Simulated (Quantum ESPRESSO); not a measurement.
# Collinear magnetic orders of CuWO4 with Quantum ESPRESSO, part 2 of 2

Wanted: the moments of CuWO4 and the energy of each order that was tried.

Quantum ESPRESSO 7.5; PBEsol; plane waves with GBRV 1.5 PBEsol potentials, no spin-orbit coupling.

So far, absolute magnetization (μB): step 2 (run 1, typed as ferro ++) 2.00.

## Step 3: Run 2, typed as antiferro +−

The input, pw.in:

```
&CONTROL
  calculation = 'scf'
  prefix = 'pwscf'
  outdir = './tmp'
  pseudo_dir = './pseudo'
  disk_io = 'nowf'
/
&SYSTEM
  ibrav = 0
  nat = 12
  ntyp = 4
  ecutwfc = 40
  ecutrho = 280
  nbnd = 73
  occupations = 'smearing'
  smearing = 'fd'
  degauss = 0.00367493
  nspin = 2
  starting_magnetization(1) = 0.0526
  starting_magnetization(2) = -0.0526
  starting_magnetization(3) = 0
  starting_magnetization(4) = 0
/
&ELECTRONS
  conv_thr = 2.4d-08
  electron_maxstep = 150
  mixing_beta = 0.3
/
ATOMIC_SPECIES
Cu1    63.5460 cu_pbesol_v1.2.uspp.F.UPF
Cu2    63.5460 cu_pbesol_v1.2.uspp.F.UPF
W     183.8400 w_pbesol_v1.2.uspp.F.UPF
O      15.9990 o_pbesol_v1.2.uspp.F.UPF
CELL_PARAMETERS angstrom
   4.6964000000    0.0000000000    0.0000000000
   0.2074845662    4.8691813598    0.0000000000
   0.7315390857    0.1347758051    5.7810405412
ATOMIC_POSITIONS crystal
Cu1     0.4962000000    0.7638000000    0.6621000000
Cu2     0.5038000000    0.2362000000    0.3379000000
W       0.0166000000    0.7330000000    0.1745000000
W       0.9834000000    0.2670000000    0.8255000000
O       0.2481000000    0.5829000000    0.3556000000
O       0.7519000000    0.4171000000    0.6444000000
O       0.2243000000    0.5676000000    0.8769000000
O       0.7757000000    0.4324000000    0.1231000000
O       0.7293000000    0.9044000000    0.3859000000
O       0.2707000000    0.0956000000    0.6141000000
O       0.7845000000    0.9488000000    0.9036000000
O       0.2155000000    0.0512000000    0.0964000000
K_POINTS automatic
4 4 4 0 0 0
```

Started as:

```bash
$ OMP_NUM_THREADS=1 mpirun -n 4 pw.x -nk 4 -in pw.in > pw.out
```

Output:

```text
[banner, memory and clock lines left out]
Program PWSCF v.7.5 starts

     bravais-lattice index     =            0
     lattice parameter (alat)  =       8.8749  a.u.
     unit-cell volume          =     892.1208 (a.u.)^3
     number of atoms/cell      =           12
     number of atomic types    =            4
     number of electrons       =       114.00
     number of Kohn-Sham states=           73
     kinetic-energy cutoff     =      40.0000  Ry
     charge density cutoff     =     280.0000  Ry
     scf convergence threshold =      2.4E-08
     mixing beta               =       0.3000
     number of iterations used =            8  plain     mixing
     Exchange-correlation= SLA  PW   PSX  PSC
                           (   1   4  10   8   0   0   0)

     celldm(1)=   8.874910  celldm(2)=   0.000000  celldm(3)=   0.000000
     celldm(4)=   0.000000  celldm(5)=   0.000000  celldm(6)=   0.000000

     crystal axes: (cart. coord. in units of alat)
               a(1) = (   1.000000   0.000000   0.000000 )
               a(2) = (   0.044179   1.036790   0.000000 )
               a(3) = (   0.155766   0.028698   1.230951 )

     reciprocal axes: (cart. coord. in units 2 pi/alat)
               b(1) = (  1.000000 -0.042612 -0.125548 )
               b(2) = (  0.000000  0.964515 -0.022486 )
               b(3) = (  0.000000  0.000000  0.812380 )

     PseudoPot. # 1 for Cu read from file:
     cu_pbesol_v1.2.uspp.F.UPF
     Pseudo is Ultrasoft + core correction, Zval = 19.0

     PseudoPot. # 2 for Cu read from file:
     cu_pbesol_v1.2.uspp.F.UPF
     Pseudo is Ultrasoft + core correction, Zval = 19.0

     PseudoPot. # 3 for W  read from file:
     w_pbesol_v1.2.uspp.F.UPF
     Pseudo is Ultrasoft + core correction, Zval = 14.0

     PseudoPot. # 4 for O  read from file:
     o_pbesol_v1.2.uspp.F.UPF
     Pseudo is Ultrasoft + core correction, Zval =  6.0

     atomic species   valence    mass     pseudopotential
     Cu1              19.00    63.54600     Cu( 1.00)
     Cu2              19.00    63.54600     Cu( 1.00)
     W                14.00   183.84000     W ( 1.00)
     O                 6.00    15.99900     O ( 1.00)

     Starting magnetic structure
     atomic species   magnetization
     Cu1             0.053
     Cu2            -0.053
     W               0.000
     O               0.000

     No symmetry found

   Cartesian axes

     site n.     atom                  positions (alat units)
         1        Cu1    tau(   1) = (   0.6330769   0.8109011   0.8150130  )
         2        Cu2    tau(   2) = (   0.5668685   0.2545868   0.4159385  )
         3        W      tau(   3) = (   0.0761647   0.7649749   0.2148010  )
         4        W      tau(   4) = (   1.1237807   0.3005129   1.0161504  )
         5        O      tau(   5) = (   0.3292426   0.6145499   0.4377263  )
         6        O      tau(   6) = (   0.8707028   0.4509380   0.7932251  )
         7        O      tau(   7) = (   0.3859674   0.6136471   1.0794214  )
         8        O      tau(   8) = (   0.8139780   0.4518408   0.1515301  )
         9        O      tau(   9) = (   0.8293660   0.9487475   0.4750242  )
        10        O      tau(  10) = (   0.3705794   0.1167404   0.7559273  )
        11        O      tau(  11) = (   0.9671676   1.0096377   1.1122878  )
        12        O      tau(  12) = (   0.2327778   0.0558501   0.1186637  )

     number of k points=    36  Fermi-Dirac smearing, width (Ry)=  0.0037
                       cart. coord. in units 2pi/alat
        k(    1) = (   0.0000000   0.0000000   0.0000000), wk =   0.0156250
        k(    2) = (   0.0000000   0.0000000   0.2030949), wk =   0.0312500
        k(    3) = (   0.0000000   0.0000000  -0.4061899), wk =   0.0156250
        k(    4) = (   0.0000000   0.2411288  -0.0056215), wk =   0.0312500
        k(    5) = (   0.0000000   0.2411288   0.1974734), wk =   0.0312500
        [... 31 further k-points ...]

     Dense  grid:    70665 G-vectors     FFT dimensions: (  48,  50,  60)

     Smooth grid:    30509 G-vectors     FFT dimensions: (  36,  40,  45)

     Check: negative core charge=   -0.000002
     Generating pointlists ...
     new r_m :   0.1694 (alat units)  1.5030 (a.u.) for type    1
     new r_m :   0.1694 (alat units)  1.5030 (a.u.) for type    2
     new r_m :   0.1523 (alat units)  1.3519 (a.u.) for type    3
     new r_m :   0.1523 (alat units)  1.3519 (a.u.) for type    4

     Initial potential from superposition of free atoms

     starting charge     111.7994, renormalised to     114.0000

     negative rho (up, down):  6.400E-02 6.400E-02
     Starting wfcs are   84 randomized atomic wfcs

     Self-consistent Calculation

     iteration #  1     ecut=    40.00 Ry     beta= 0.30
     Davidson diagonalization with overlap
     ethr =  1.00E-02,  avg # of iterations =  2.0

     negative rho (up, down):  6.284E-02 6.284E-02

     total energy              =   -1382.07908693 Ry
     estimated scf accuracy    <       4.96093236 Ry

     total magnetization       =     0.00 Bohr mag/cell
     absolute magnetization    =     1.46 Bohr mag/cell

     iteration #  2     ecut=    40.00 Ry     beta= 0.30
     Davidson diagonalization with overlap
     ethr =  4.35E-03,  avg # of iterations =  2.1

     negative rho (up, down):  6.348E-02 6.348E-02

     total energy              =   -1382.94160768 Ry
     estimated scf accuracy    <       0.94374671 Ry

     total magnetization       =     0.00 Bohr mag/cell
     absolute magnetization    =     1.54 Bohr mag/cell

     [... further iterations left out ...]

     iteration # 15     ecut=    40.00 Ry     beta= 0.30
     Davidson diagonalization with overlap
     ethr =  1.36E-10,  avg # of iterations =  1.9

     negative rho (up, down):  6.400E-02 6.400E-02

     total energy              =   -1383.13267168 Ry
     estimated scf accuracy    <       0.00000005 Ry

     total magnetization       =     0.00 Bohr mag/cell
     absolute magnetization    =     1.60 Bohr mag/cell

     iteration # 16     ecut=    40.00 Ry     beta= 0.30
     Davidson diagonalization with overlap
     ethr =  4.66E-11,  avg # of iterations =  3.6

     negative rho (up, down):  6.400E-02 6.400E-02

     Magnetic moment per site  (integrated on atomic sphere of radius R)
     atom   1 (R=0.169)  charge= 16.3377  magn=  0.5505
     atom   2 (R=0.169)  charge= 16.3377  magn= -0.5505
     atom   3 (R=0.152)  charge=  7.4040  magn= -0.0043
     atom   4 (R=0.152)  charge=  7.4040  magn=  0.0043
     atom   5 (R=0.152)  charge=  4.8275  magn= -0.0399
     atom   6 (R=0.152)  charge=  4.8275  magn=  0.0399
     atom   7 (R=0.152)  charge=  4.8321  magn=  0.0351
     atom   8 (R=0.152)  charge=  4.8321  magn= -0.0351
     atom   9 (R=0.152)  charge=  4.7991  magn= -0.0100
     atom  10 (R=0.152)  charge=  4.7991  magn=  0.0100
     atom  11 (R=0.152)  charge=  4.7882  magn= -0.0011
     atom  12 (R=0.152)  charge=  4.7882  magn=  0.0011

     End of self-consistent calculation

     [... lines left out ...]
     the Fermi energy is     9.9812 ev

!    total energy              =   -1383.13267169 Ry
     estimated scf accuracy    <       0.00000001 Ry
     smearing contrib. (-TS)   =      -0.00046871 Ry
     internal energy E=F+TS    =   -1383.13220298 Ry

     The total energy is F=E-TS. E is the sum of the following terms:
     one-electron contribution =    -857.92024132 Ry
     hartree contribution      =     485.67704707 Ry
     xc contribution           =    -215.98015717 Ry
     ewald contribution        =    -794.90885157 Ry

     total magnetization       =     0.00 Bohr mag/cell
     absolute magnetization    =     1.60 Bohr mag/cell

     convergence has been achieved in  16 iterations
```

Run time: 63 s. Hardware: 4 MPI ranks of AMD EPYC 9R45, shared host; peak memory 1.1 GiB.

Spin moment in the atom's sphere by atom:

```tsv
atom	spin moment in the atom's sphere (μB)
Cu1	0.550
Cu2	-0.550
W3	-0.004
W4	0.004
O5	-0.040
O6	0.040
O7	0.035
O8	-0.035
O9	-0.010
O10	0.010
O11	-0.001
O12	0.001
```

This step gave:

```
smearing term TS       : 0.006377 eV
magnetization          : 0 μB
absolute magnetization : 1.599 μB
final state            : antiferromagnetic
```

Spin density in the ab plane at fractional z = 0.356, with atoms of Cu and O within 0.2 Å of it.

Ten even steps from '_' (-1.8 e/Å³) to '@' (0.0 e/Å³), each cell a mean:
```
@@@@@@@@@@@@@@@@@@@@@@@@@@@@
@@@@@@@@@@@@@@@@@@@@@@@@@@@@
@@@@@@@@@@@@@@@@@@@@@@@@@@@@
@@@@@@@@@@@@@@@@@@@@@@@@@@@@
@@@@@@@@@@@@@@@@@@@@@@@@@@@@
@@@@@@@@@@@@@@@@@@@@@@@@@@@@
@@@@@@@@@@@@@@@@@@@@@@@@@@@@
@@@@@@@@@@@@@@@@@@@@@@@@@@@@
@@@@@@@@@@@@%%@@@@@@@@@@@@@@
@@@@@@@@@@@@++**@@@@@@@@@@@@
@@@@@@@@@@@@--__##@@@@@@@@@@
@@@@@@@@@@@@##++##@@@@@@@@@@
@@@@@@@@@@@@@@@@@@@@@@@@@@@@
@@@@@@@@@@@@@@@@@@@@@@@@@@@@
```
Columns run along a (4.7 Å), rows up along b (4.9 Å). Atoms in or near the plane, at fractional coordinates: Cu at (0.50, 0.24), O at (0.25, 0.58), O at (0.73, 0.90).

Valence density in the ab plane at fractional z = 0.356, with atoms of Cu and O within 0.2 Å of it. It is the smooth field of the valence electrons, not physical close to the nuclei.

Ten steps, logarithmic in the rise over the least value, from '0' (0 e/Å³) to '9' (51 e/Å³), each cell a mean:
```
00000000245421
00000000245431
10000000123321
11222100011111
12344200000001
12455310000000
01354210000000
00122111000000
00001133210000
00001378520000
00001489730000
00000367520000
00000123211100
00000001123210
```
Columns run along a (4.7 Å), rows up along b (4.9 Å). Atoms in or near the plane, at fractional coordinates: Cu at (0.50, 0.24), O at (0.25, 0.58), O at (0.73, 0.90).

## Step 4: Ranking

An order is kept where moments of 0.15 μB or more survive with the typed signs; meshes match where a doubled cell samples the same k points as the first cell.

Orders:

```tsv
start	final state	typed order kept	energy over the lowest (meV a seeded atom)	largest site moment (μB)	net moment (μB a cell of the first run)	mesh matched	CPU time (s)
ferro ++	ferromagnetic	yes	24.52	0.5909	1.889	yes	274.5
antiferro +-	antiferromagnetic	yes	0	0.5505	0	yes	249.4
```

## Step 5: Results

```yaml
lowest_state_found: antiferromagnetic (from antiferro +-)
largest_site_moment: 0.550 μB
next_state_with_moments: ferromagnetic, 24.5 meV a seeded atom higher
```

**Reading.** The smearing terms TS of the orders run from 3.2 to 10 meV a seeded atom, so the differences would change at a smaller width: an order with a larger TS is lowered more by the smearing. This is the lowest of 2 collinear or spinless starts, no proof of the ground state. No Hubbard term acts here. In such compounds local and semilocal functionals without one often delocalise the d electrons, and can shrink or lose moments and miss the size, sign and order of the couplings.

[Logs and program files are shortened in this print: banners, set-up blocks, solver, clock and traceback lines can be left out without a mark of their own.]

[Logs are printed without paths, hosts, clocks, repeated set-up lines and the standing remarks that a program may print on its own settings, such as how far it seeks lower states.]

[Hosts, paths, dates, database ids (printed as entryN), source tags and the programs' standing remarks are cut or masked in the printed files.]

[Where a cell is said to come from a database of computed structures, the database is the Materials Project.]
